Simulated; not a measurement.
# MnSb: which magnetic order is lowest

Wanted: the moments of MnSb and the energy of each order that was tried.

Program: an electronic-structure code. Level of theory: LDA; plane-wave spin-polarised DFT, collinear, default PAW files, self-consistent single point. Results are calculated unless marked as measured.

The database entry behind the starting cell differs from later determinations by our own check (a about 0.5 % long), so it need not match the best structure at ambient conditions.

In doubt: couplings from runs with rigid moments are approximate, which bears on exchange couplings and what follows from them.

### 1. Starting point

The structure is hexagonal, space group P6_3/mmc (No. 194). Conventional cell: a = 4.150 Å, b = 4.150 Å, c = 5.780 Å, α = 90.00°, β = 90.00°, γ = 120.00°. Mn has 6 Sb at 2.80 Å and 2 Mn at 2.89 Å nearest. Sb has 6 Mn at 2.80 Å nearest. Farther neighbours are not listed.

### 2. Run 1 (ferro ++)

The first start has every moment pointing the same way.

File input.yaml:

```yaml
crystal:
  lattice:
    - [4.15, 0.0, 0.0]
    - [-2.075, 3.5940054257, 0.0]
    - [0.0, 0.0, 5.78]
  atoms:
    - { symbol: Mn, position: [0.0, 0.0, 0.0], spin: 3.5 }
    - { symbol: Mn, position: [0.0, 0.0, 0.5], spin: 3.5 }
    - { symbol: Sb, position: [0.3333333333, 0.6666666667, 0.25] }
    - { symbol: Sb, position: [0.6666666667, 0.3333333333, 0.75] }
magnetization:
  spin_polarized: true
kpoints:
  mp_grid: { grid: [12, 12, 8] }
hamiltonian:
  xc: lda
scf:
  occupations: { method: fermi_dirac, width: 0.15 }
  lower_state_search: "off"
checkpoint:
  write: ground.run
  compress: false
  write_wavefunctions: false
  write_every: 100000
```

Started as:

```sh
> dft run input.yaml --threads 2 --pin off --max-ram 5120MiB --backend cpu --events-out ev --progress --plain --runs-dir out
```

Numbers of over 12 decimals in the logs are rounded to 6 here.

Output:

```text
band count auto-derived: 42 (N_el = 60.0; filled up to band 30; 41 by the electrons, moments and atoms)
Engine: dft, aarch64-unknown-linux-gnu
Pseudopotentials: kind: paw
Pseudopotential: Mn, paw, valence charge 15, recommended cutoff 420 eV (normal), Mn.paw
Pseudopotential: Sb, paw, valence charge 15, recommended cutoff 420 eV (normal), Sb.paw
Functional definition: SPW92
  exchange = slater_x
  correlation = pw_c
Crystal: 4 atoms, lattice volume = 86.209 Å³
Basis set: ecut = 420 eV, 1657 PW (Γ)
Bands: 42, of which v1, the nominal top of the filled ones, is band 30 counted from 1 (29 counted from 0)
Symmetry: 24 space group operations
Space group: P63/mmc (ITA 194), of the structure as read, at distance tolerance 4.4e-5 Å
Magnetic group: BNS 194.263 (UNI 1493), of the structure as read, at distance tolerance 4.4e-5 Å
k-points: 95 of 1152
Non-local potential: Mn, projectors of the file, l = 0: 3, l = 1: 2, l = 2: 3, l = 3: 1
Non-local potential: Sb, projectors of the file, l = 0: 2, l = 1: 2, l = 2: 2, l = 3: 2
PAW form: soft (Blöchl's): semilocal exchange-correlation on the pseudo side does not see the compensation charge
PAW frozen core: Mn, regenerated for the run's functional, and the local potential with it (the file was generated under x = pbe(κ = 0.804, μ = 0.219515), c = pbe(β = 0.066725))
PAW frozen core: Sb, regenerated for the run's functional, and the local potential with it (the file was generated under x = pbe(κ = 0.804, μ = 0.219515), c = pbe(β = 0.066725))
PAW one-centre angular grid: Mn, 590 points (default); XC on 64 Gauss nodes
PAW one-centre angular grid: Sb, 590 points (default); XC on 64 Gauss nodes
Initial density: superposition of atomic densities (chi_scale 0.1, normalization cell)
Starting moments: Σ|m| = 7 μB on 2 of 4 sites
Initial wavefunctions: pseudopotential atomic-orbital guess
Functional: x = slater, c = lda
SCF iter   1: F=—  HF=-20354.238573 eV  |F-HF|=—  |Δ(HF+E_count)|=         —  Δρ=4.74e-2 (↑2.98e-2 ↓4.74e-2)  dr2=7.02e0  dr2_m=1.44e-1  M=5.850 μB ∫|m|=6.512 μB  β_m=0.30  ethr=3.10e-3  ⟨swp⟩=7.8  Hψ=33354  notcnv=0  defer=16
preconditioner: auto → Kerker (q_TF=auto, 2.568 Å⁻¹)  [metal: Δε(μ)=0.016 eV  Ē_g=7.734 eV  σ=0.150 eV  W_gap=0.03  n_scr=22 (ndim 8)  ℏωp=19.6 eV  f_vac=0.000  D(μ)=3.50/eV (n_scr^D=22)]
spin=Collinear: Kerker preconditioning applied to the charge; magnetization (m = ρ↑ − ρ↓) channel mixes plain (no charge-response kernel on spin).
SCF iter   2: F=—  HF=-20353.520550 eV  |F-HF|=—  |Δ(HF+E_count)|=   7.18e-1  Δρ=1.57e-2 (↑1.57e-2 ↓1.29e-2)  dr2=5.54e-1  dr2_m=5.02e-2  M=6.298 μB ∫|m|=6.923 μB  β_m=0.30  ethr=3.10e-3  ⟨swp⟩=2.8  Hψ=13068  notcnv=0  defer=301
Mixer restart at iter 2: flushing history
spin-set hold released at iteration 2 (the charge has settled, or the pull on large starting moments outlasts its swing): the magnetisation degrees of freedom join the quasi-Newton model from the next iteration; the mixer history was flushed
SCF iter   3: F=—  HF=-20353.432804 eV  |F-HF|=—  |Δ(HF+E_count)|=   8.77e-2  Δρ=9.91e-3 (↑8.78e-3 ↓9.91e-3)  dr2=4.17e-1  dr2_m=2.19e-2  M=6.274 μB ∫|m|=6.926 μB  β_m=0.52  ethr=9.23e-4  ⟨swp⟩=2.1  Hψ=10056  notcnv=0  defer=275
SCF iter   4: F=—  HF=-20353.355991 eV  |F-HF|=—  |Δ(HF+E_count)|=   7.68e-2  Δρ=7.77e-3 (↑7.40e-3 ↓7.77e-3)  dr2=1.49e-1  dr2_m=2.81e-3  M=6.354 μB ∫|m|=7.019 μB  β_m=0.52  ethr=6.95e-4  ⟨swp⟩=2.0  Hψ=8943  notcnv=0  defer=275
SCF iter   5: F=—  HF=-20353.322172 eV  |F-HF|=—  |Δ(HF+E_count)|=   3.38e-2  Δρ=3.40e-3 (↑1.98e-3 ↓3.40e-3)  dr2=1.72e-2  dr2_m=3.24e-3  M=6.364 μB ∫|m|=7.061 μB  β_m=0.76  ethr=2.48e-4  ⟨swp⟩=2.1  Hψ=12694  notcnv=0  defer=263
SCF iter   6: F=—  HF=-20353.319245 eV  |F-HF|=—  |Δ(HF+E_count)|=   2.93e-3  Δρ=1.47e-3 (↑1.47e-3 ↓5.92e-4)  dr2=3.99e-3  dr2_m=1.95e-4  M=6.393 μB ∫|m|=7.101 μB  β_m=0.88  ethr=2.86e-5  ⟨swp⟩=2.0  Hψ=9706  notcnv=0  defer=263
SCF iter   7: F=—  HF=-20353.319003 eV  |F-HF|=—  |Δ(HF+E_count)|=   2.41e-4  Δρ=5.70e-4 (↑5.70e-4 ↓4.05e-4)  dr2=8.19e-4  dr2_m=7.00e-6  M=6.404 μB ∫|m|=7.113 μB  β_m=0.94  ethr=6.66e-6  ⟨swp⟩=1.1  Hψ=7757  notcnv=0  defer=263
SCF iter   8: F=—  HF=-20353.318912 eV  |F-HF|=—  |Δ(HF+E_count)|=   9.18e-5  Δρ=1.83e-4 (↑1.83e-4 ↓1.54e-4)  dr2=9.86e-5  dr2_m=3.73e-7  M=6.410 μB ∫|m|=7.119 μB  β_m=0.97  ethr=1.36e-6  ⟨swp⟩=2.0  Hψ=8946  notcnv=0  defer=263
SCF iter   9: F=—  HF=-20353.318905 eV  |F-HF|=—  |Δ(HF+E_count)|=   6.20e-6  Δρ=3.12e-5 (↑3.12e-5 ↓2.28e-5)  dr2=9.74e-7  dr2_m=3.87e-7  M=6.408 μB ∫|m|=7.117 μB  β_m=0.99  ethr=1.64e-7  ⟨swp⟩=1.2  Hψ=7860  notcnv=0  defer=261
SCF iter  10: F=—  HF=-20353.318905 eV  |F-HF|=—  |Δ(HF+E_count)|=   1.60e-7  Δρ=2.00e-5 (↑6.43e-6 ↓2.00e-5)  dr2=7.57e-7  dr2_m=4.97e-8  M=6.408 μB ∫|m|=7.117 μB  β_m=0.99  ethr=1.62e-9  ⟨swp⟩=2.0  Hψ=11472  notcnv=0  defer=261
SCF iter  11: F=-20353.318905 eV  HF=-20353.318905 eV  |F-HF|=1.38e-8  |Δ(HF+E_count)|=   9.34e-8  Δρ=3.14e-6 (↑3.14e-6 ↓2.36e-6)  dr2=1.82e-8  dr2_m=5.09e-10  M=6.408 μB ∫|m|=7.117 μB  ethr=1.67e-10  ⟨swp⟩=2.0  Hψ=20982  notcnv=0
SCF 1 converged in 11 iterations: F = -20353.318905 eV  dr2 = 1.82e-8
  greatest PAW one-centre occupation: 1.003 electrons in one spin orbital (limit 2), on the Mn atom at site 1 (counted from 0), in its partial waves of l = 1
SCF converged after 11 iterations
Magnetization: 6.4081 μB (33.2040 up, 26.7960 down)
Absolute magnetization: 7.1223 μB (∫|ρ↑−ρ↓|, with the PAW one-centre terms)
Spin contamination: 0.2711 ħ² per cell (⟨S²⟩ above its minimum at these occupations)
Per-site moments (μB) at R_I (Å): [(3.250391, 1.154179), (3.250391, 1.154179), (-0.106997, 1.154179), (-0.106997, 1.154179)]
Free energy (F): -20353.318905 eV
Harris-Foulkes:  -20353.318905 eV  (|F-HF|=1.38e-8)
Internal energy: -20353.099962 eV  (E = F + TS)
E sigma→0 (E₀):  -20353.209434 eV
Entropy (-TS):   -0.218944 eV (-54.736 meV/atom)
Fermi energy:    11.636370 eV
--- Per-component energies (eV) ---
  E_band       = -847.821934
  E_kinetic    = 1023.206222
  E_local      = -7431.631173  (includes V_loc(G=0)·N_el)
  E_nonlocal   = 1237.598964
  E_hartree    = 3204.593029
  E_xc         = -498.103849
  E_vxc        = -480.910336  (∫ρ·V_xc dr)
  E_paw        = -11348.473985  (= ΣΔE_a)
  E_vpaw       = -1605.282813  (= ΣTr[D̂ρ^β])
  E_aug_tail   = -0.000024  (compensation charges beyond the density's cutoff)
  E_ewald      = -6542.174698
  E_core_change = 1.885553  (= ΣΔE_core)
  E_smearing   = -0.218944  (= −TS)
  E_closure    = -0.000000  (closes the sum)
  Σ components = -20353.318905   (vs F -20353.318905, Δ=0.00e0)
```

Run time: 16 s. Hardware: 2 threads of Arm Neoverse V2, shared host; peak memory 0.67 GiB.

The column dr2 measures how far the density is from self-consistency, as an energy; F and HF (Harris–Foulkes) agree once it is small.

Site moment by atom:

```csv
atom,site moment (μB)
Mn1,3.25
Mn2,3.25
Sb3,-0.11
Sb4,-0.11
```

The run ends ferromagnetic, with moments up to 3.25 μB.

### 3. Start 2: antiferro q=(0,1/2,0) +−−+

Wavevectors q are in fractions of the reciprocal vectors of the first cell as typed.

Now an order with opposed moments, at the same cutoff and smearing.

The cell is doubled to 8 atoms to hold this order.

input.yaml, the sections that differ from step 2:

```yaml
crystal:
  lattice:
    - [4.15, 0.0, 0.0]
    - [-4.15, 7.1880108514, 0.0]
    - [0.0, 0.0, 5.78]
  atoms:
    - { symbol: Mn, position: [0.0, 0.0, 0.0], spin: 3.5 }
    - { symbol: Mn, position: [0.0, 0.5, 0.0], spin: -3.5 }
    - { symbol: Mn, position: [0.0, 0.0, 0.5], spin: -3.5 }
    - { symbol: Mn, position: [0.0, 0.5, 0.5], spin: 3.5 }
    - { symbol: Sb, position: [0.3333333333, 0.3333333334, 0.25] }
    - { symbol: Sb, position: [0.3333333333, 0.8333333333, 0.25] }
    - { symbol: Sb, position: [0.6666666667, 0.1666666666, 0.75] }
    - { symbol: Sb, position: [0.6666666667, 0.6666666666, 0.75] }
kpoints:
  mp_grid: { grid: [12, 6, 8] }
# magnetization, hamiltonian, scf, checkpoint: as in step 2
```

Output:

```text
[...]
Crystal: 8 atoms, lattice volume = 172.419 Å³
Basis set: ecut = 420 eV, 3343 PW (Γ)
Bands: 82, of which v1, the nominal top of the filled ones, is band 60 counted from 1 (59 counted from 0)
Symmetry: 8 space group operations
[...]
k-points: 125 of 576
[...]
Starting moments: Σ|m| = 14 μB on 4 of 8 sites
Starting magnetic order: antiferromagnet; a translation exchanges its spin sublattices: spin-degenerate at every k-point
[...]
SCF iter   1: F=—  HF=-40708.000781 eV  |F-HF|=—  |Δ(HF+E_count)|=         —  Δρ=4.01e-2 (↑4.01e-2 ↓4.01e-2)  dr2=1.39e1  dr2_m=3.43e-1  M=0.000 μB ∫|m|=12.813 μB  β_m=0.30  ethr=3.10e-3  ⟨swp⟩=5.2  Hψ=37455  notcnv=0  defer=269
[...]
SCF iter  11: F=-40706.260055 eV  HF=-40706.260055 eV  |F-HF|=4.03e-9  |Δ(HF+E_count)|=   1.65e-8  Δρ=1.55e-6 (↑1.55e-6 ↓1.55e-6)  dr2=8.61e-9  dr2_m=7.65e-10  M=0.000 μB ∫|m|=13.871 μB  ethr=8.33e-11  ⟨swp⟩=3.0  Hψ=21581  notcnv=0
SCF 1 converged in 11 iterations: F = -40706.260055 eV  dr2 = 8.61e-9
[...]
SCF converged after 11 iterations
Magnetization: 0.0000 μB (60.0000 up, 60.0000 down)
Absolute magnetization: 13.8897 μB (∫|ρ↑−ρ↓|, with the PAW one-centre terms)
[...]
Per-site moments (μB) at R_I (Å): [(3.209511, 1.154179), (-3.209511, 1.154179), (-3.209511, 1.154179), (3.209511, 1.154179), (1.2337771067504057e-17, 1.154179), (1.3232179543571413e-16, 1.154179), (-1.5575516458075442e-17, 1.154179), (-1.0506605032266528e-16, 1.154179)]
Free energy (F): -40706.260055 eV
[...]
Internal energy: -40705.720725 eV  (E = F + TS)
E sigma→0 (E₀):  -40705.990390 eV
Entropy (-TS):   -0.539330 eV (-67.416 meV/atom)
Fermi energy:    11.615266 eV
[...]
```

Elapsed: 49 s, on 2 threads; peak memory 1.9 GiB.

Site moment by atom:

```csv
atom,site moment (μB)
Mn1,3.21
Mn2,-3.21
Mn3,-3.21
Mn4,3.21
Sb5,0.00
Sb6,0.00
Sb7,0.00
Sb8,0.00
```

The run ends antiferromagnetic, with moments up to 3.21 μB, 47.2 meV an atom above the first run in free energy.

### 4. Start 3: antiferro q=(0,1/2,1/2) +−+−

The density is converged from the given moments; the state reached depends on that start.

The cell is doubled to 8 atoms to hold this order.

This run holds the same structure in another cell (c 5.780 → 7.116 Å, α 90.0 → 54.3°, β 90.0 → 107.0°).

input.yaml, the sections that differ from step 3:

```yaml
crystal:
  lattice:
    - [4.15, 0.0, 0.0]
    - [-4.15, 7.1880108514, 0.0]
    - [-2.075, 3.5940054257, 5.78]
  atoms:
    - { symbol: Mn, position: [0.0, 0.0, 0.0], spin: 3.5 }
    - { symbol: Mn, position: [0.0, 0.5, 0.0], spin: -3.5 }
    - { symbol: Mn, position: [0.0, 0.75, 0.5], spin: 3.5 }
    - { symbol: Mn, position: [0.0, 0.25, 0.5], spin: -3.5 }
    - { symbol: Sb, position: [0.3333333333, 0.2083333333, 0.25] }
    - { symbol: Sb, position: [0.3333333333, 0.7083333333, 0.25] }
    - { symbol: Sb, position: [0.6666666667, 0.7916666666, 0.75] }
    - { symbol: Sb, position: [0.6666666667, 0.2916666666, 0.75] }
kpoints:
  mp_grid: { grid: [14, 7, 14] }
# magnetization, hamiltonian, scf, checkpoint: as in step 3
```

Output:

```text
[...]
Crystal: 8 atoms, lattice volume = 172.419 Å³
Basis set: ecut = 420 eV, 3353 PW (Γ)
Bands: 82, of which v1, the nominal top of the filled ones, is band 60 counted from 1 (59 counted from 0)
Symmetry: 4 space group operations
[...]
k-points: 228 of 1372 (time reversal used)
[...]
Starting moments: Σ|m| = 14 μB on 4 of 8 sites
[...]
Per-site moments (μB) at R_I (Å): [(3.129026, 1.154179), (-3.129026, 1.154179), (3.129026, 1.154179), (-3.129026, 1.154179), (0.026621, 1.154179), (-0.026621, 1.154179), (-5.707619127077251e-17, 1.154179), (4.7986232536990974e-17, 1.154179)]
Free energy (F): -40706.282580 eV
[...]
Internal energy: -40705.725502 eV  (E = F + TS)
E sigma→0 (E₀):  -40706.004041 eV
Entropy (-TS):   -0.557078 eV (-69.635 meV/atom)
Fermi energy:    11.563778 eV
[...]
[key lines of the parts left out:]
SCF converged after 11 iterations
Magnetization: 0.0000 μB (60.0000 up, 60.0000 down)
```

The job ended after 2.1 min (2 threads; peak memory 3.1 GiB; 4.1 min of CPU time).

Site moment by atom:

```csv
atom,site moment (μB)
Mn1,3.13
Mn2,-3.13
Mn3,3.13
Mn4,-3.13
Sb5,0.03
Sb6,-0.03
Sb7,0.00
Sb8,0.00
```

The run ends antiferromagnetic, with moments up to 3.13 μB, 44.4 meV an atom above the first run in free energy.

### 5. Run 4 (antiferro q=(0,0,1/2) +−+−)

The density is converged from the given moments; the state reached depends on that start.

This order needs a doubled cell of 8 atoms.

This run holds the same structure in another cell (b 8.300 → 4.150 Å, c 7.116 → 11.560 Å, α 54.3 → 90.0°, β 107.0 → 90.0°).

input.yaml, the sections that differ from step 4:

```yaml
crystal:
  lattice:
    - [4.15, 0.0, 0.0]
    - [-2.075, 3.5940054257, 0.0]
    - [0.0, 0.0, 11.56]
  atoms:
    - { symbol: Mn, position: [0.0, 0.0, 0.0], spin: 3.5 }
    - { symbol: Mn, position: [0.0, 0.0, 0.5], spin: -3.5 }
    - { symbol: Mn, position: [0.0, 0.0, 0.25], spin: 3.5 }
    - { symbol: Mn, position: [0.0, 0.0, 0.75], spin: -3.5 }
    - { symbol: Sb, position: [0.3333333333, 0.6666666667, 0.125] }
    - { symbol: Sb, position: [0.3333333333, 0.6666666667, 0.625] }
    - { symbol: Sb, position: [0.6666666667, 0.3333333333, 0.375] }
    - { symbol: Sb, position: [0.6666666667, 0.3333333333, 0.875] }
kpoints:
  mp_grid: { grid: [12, 12, 4] }
# magnetization, hamiltonian, scf, checkpoint: as in step 4
```

Output:

```text
[...]
Crystal: 8 atoms, lattice volume = 172.419 Å³
Basis set: ecut = 420 eV, 3345 PW (Γ)
Bands: 82, of which v1, the nominal top of the filled ones, is band 60 counted from 1 (59 counted from 0)
Symmetry: 12 space group operations
[...]
k-points: 57 of 576 (time reversal used)
[...]
Starting moments: Σ|m| = 14 μB on 4 of 8 sites
[...]
Per-site moments (μB) at R_I (Å): [(3.175245, 1.154179), (-3.175245, 1.154179), (3.175245, 1.154179), (-3.175245, 1.154179), (-0.101592, 1.154179), (0.101592, 1.154179), (-1.0531245716493535e-16, 1.154179), (-1.0020891809235871e-16, 1.154179)]
Free energy (F): -40706.514671 eV
[...]
Internal energy: -40706.030209 eV  (E = F + TS)
E sigma→0 (E₀):  -40706.272440 eV
Entropy (-TS):   -0.484462 eV (-60.558 meV/atom)
Fermi energy:    11.639629 eV
[...]
[key lines of the parts left out:]
SCF converged after 11 iterations
Magnetization: 0.0000 μB (60.0000 up, 60.0000 down)
```

Wall time 37 s (2 threads); peak memory 1.1 GiB; 72 s of CPU time.

The run ends antiferromagnetic, with moments up to 3.18 μB, 15.4 meV an atom above the first run in free energy.

### 6. Start 5: antiferro q=(0,1/2,0) +−+−

This order needs a doubled cell of 8 atoms.

input.yaml, the sections that differ from step 5:

```yaml
crystal:
  lattice:
    - [4.15, 0.0, 0.0]
    - [-4.15, 7.1880108514, 0.0]
    - [0.0, 0.0, 5.78]
  atoms:
    - { symbol: Mn, position: [0.0, 0.0, 0.0], spin: 3.5 }
    - { symbol: Mn, position: [0.0, 0.5, 0.0], spin: -3.5 }
    - { symbol: Mn, position: [0.0, 0.0, 0.5], spin: 3.5 }
    - { symbol: Mn, position: [0.0, 0.5, 0.5], spin: -3.5 }
    - { symbol: Sb, position: [0.3333333333, 0.3333333334, 0.25] }
    - { symbol: Sb, position: [0.3333333333, 0.8333333333, 0.25] }
    - { symbol: Sb, position: [0.6666666667, 0.1666666666, 0.75] }
    - { symbol: Sb, position: [0.6666666667, 0.6666666666, 0.75] }
kpoints:
  mp_grid: { grid: [12, 6, 8] }
# magnetization, hamiltonian, scf, checkpoint: as in step 5
```

Output:

```text
[...]
Crystal: 8 atoms, lattice volume = 172.419 Å³
Basis set: ecut = 420 eV, 3343 PW (Γ)
Bands: 82, of which v1, the nominal top of the filled ones, is band 60 counted from 1 (59 counted from 0)
Symmetry: 8 space group operations
[...]
k-points: 125 of 576
[...]
Starting moments: Σ|m| = 14 μB on 4 of 8 sites
[...]
Per-site moments (μB) at R_I (Å): [(3.094542, 1.154179), (-3.094526, 1.154179), (3.094542, 1.154179), (-3.094526, 1.154179), (0.027177, 1.154179), (-0.027179, 1.154179), (-0.027179, 1.154179), (0.027177, 1.154179)]
Free energy (F): -40706.379780 eV
[...]
Internal energy: -40705.876110 eV  (E = F + TS)
E sigma→0 (E₀):  -40706.127945 eV
Entropy (-TS):   -0.503670 eV (-62.959 meV/atom)
Fermi energy:    11.545784 eV
[...]
[key lines of the parts left out:]
SCF converged after 12 iterations
Magnetization: 0.0000 μB (60.0000 up, 60.0000 down)
```

The job ended after 96 s (2 threads; peak memory 2.1 GiB).

The run ends antiferromagnetic, with moments up to 3.09 μB, 32.3 meV an atom above the first run in free energy.

### 7. Ranking

Lowest of the starts tried; no proof of the ground state. Ranking, by row:

```csv
typed order,final state,order kept,energy over the lowest (meV an atom),energy (meV a magnetic atom),largest moment (μB),net moment (μB a cell),atoms
ferro ++,ferromagnetic,yes,0,0,3.25,6.408,4
"antiferro q=(0,0,1/2) +-+-",antiferromagnetic,yes,15.39,30.79,3.175,0,8
"antiferro q=(0,1/2,0) +-+-",antiferromagnetic,yes,32.25,64.51,3.095,0,8
"antiferro q=(0,1/2,1/2) +-+-",antiferromagnetic,yes,44.4,88.81,3.129,0,8
"antiferro q=(0,1/2,0) +--+",antiferromagnetic,yes,47.22,94.44,3.21,0,8
```

### 8. Against a Heisenberg model

Couplings from a run on the lowest state (rigid moments), the nearest shells, then any above a tenth of the largest J:

```csv
pair,distance (Å),mean J (meV),range within the shell (meV)
Mn–Mn,2.89,13.4,0
Mn–Mn,4.15,4.54,0
Mn–Mn,5.06,-0.163,0
Mn–Mn,5.78,-3.32,0
Mn–Mn,7.12,0.0900,0
Mn–Mn,7.19,-0.491,0
Mn–Mn,7.75,1.29,0
Mn–Mn,8.30,0.0815,0
```

With E = −Σ J e·e over ordered pairs, summed pair by pair out to 11.35 Å, the orders cost (meV a magnetic atom):

```csv
typed order,self-consistent,from the couplings
ferro ++,0.0,0.0
"antiferro q=(0,0,1/2) +-+-",30.8,45.4
"antiferro q=(0,1/2,0) +-+-",64.5,59.6
"antiferro q=(0,1/2,1/2) +-+-",88.8,65.7
"antiferro q=(0,1/2,0) +--+",94.4,99.2
```

### 9. What came out

| Item | Value |
| --- | --- |
| lowest state found | ferromagnetic (typed ferro ++) |
| largest site moment in that state | 3.25 μB |
| net moment a cell in that state | 6.41 μB |
| next state | antiferromagnetic, 30.8 meV a magnetic atom higher |

Of the runs that finished, the ferromagnetic state from the start «ferro ++» lies lowest, with moments up to 3.25 μB, 31 meV a magnetic atom below the next, an antiferromagnetic state. The moments on Mn change by no more than 5 % between the orders, so they keep their size. The couplings rank the orders as the self-consistent runs do; the largest miss is 23.1 meV, on an order at 88.8 meV. These are free energies at a smearing of 0.15 eV; extrapolated to zero width the step to the next state is 36.6 meV a magnetic atom.

Caveats: The k meshes of the cells are not all equivalent, which blurs small differences. Only free energies at a smearing of 0.15 eV are compared; with states at the Fermi level the differences shift at zero width. Only 5 distinct collinear end states were compared; further patterns, canted and longer-period orders are not in the ranking. The cell is a database entry; whether it is the phase that this substance takes at low temperature was not checked, so the results belong to this structure alone. The program's own search for lower states was off in the run that this rests on.

[Logs and program files are shortened in this print: banners, set-up blocks, solver, clock and traceback lines can be left out without a mark of their own.]

[Logs are printed without paths, hosts, clocks, repeated set-up lines and the standing remarks that a program may print on its own settings, such as how far it seeks lower states.]

[Hosts, paths, dates, database ids (printed as entryN), source tags and the programs' standing remarks are cut or masked in the printed files.]

[Where a cell is said to come from a database of computed structures, the database is the Materials Project.]
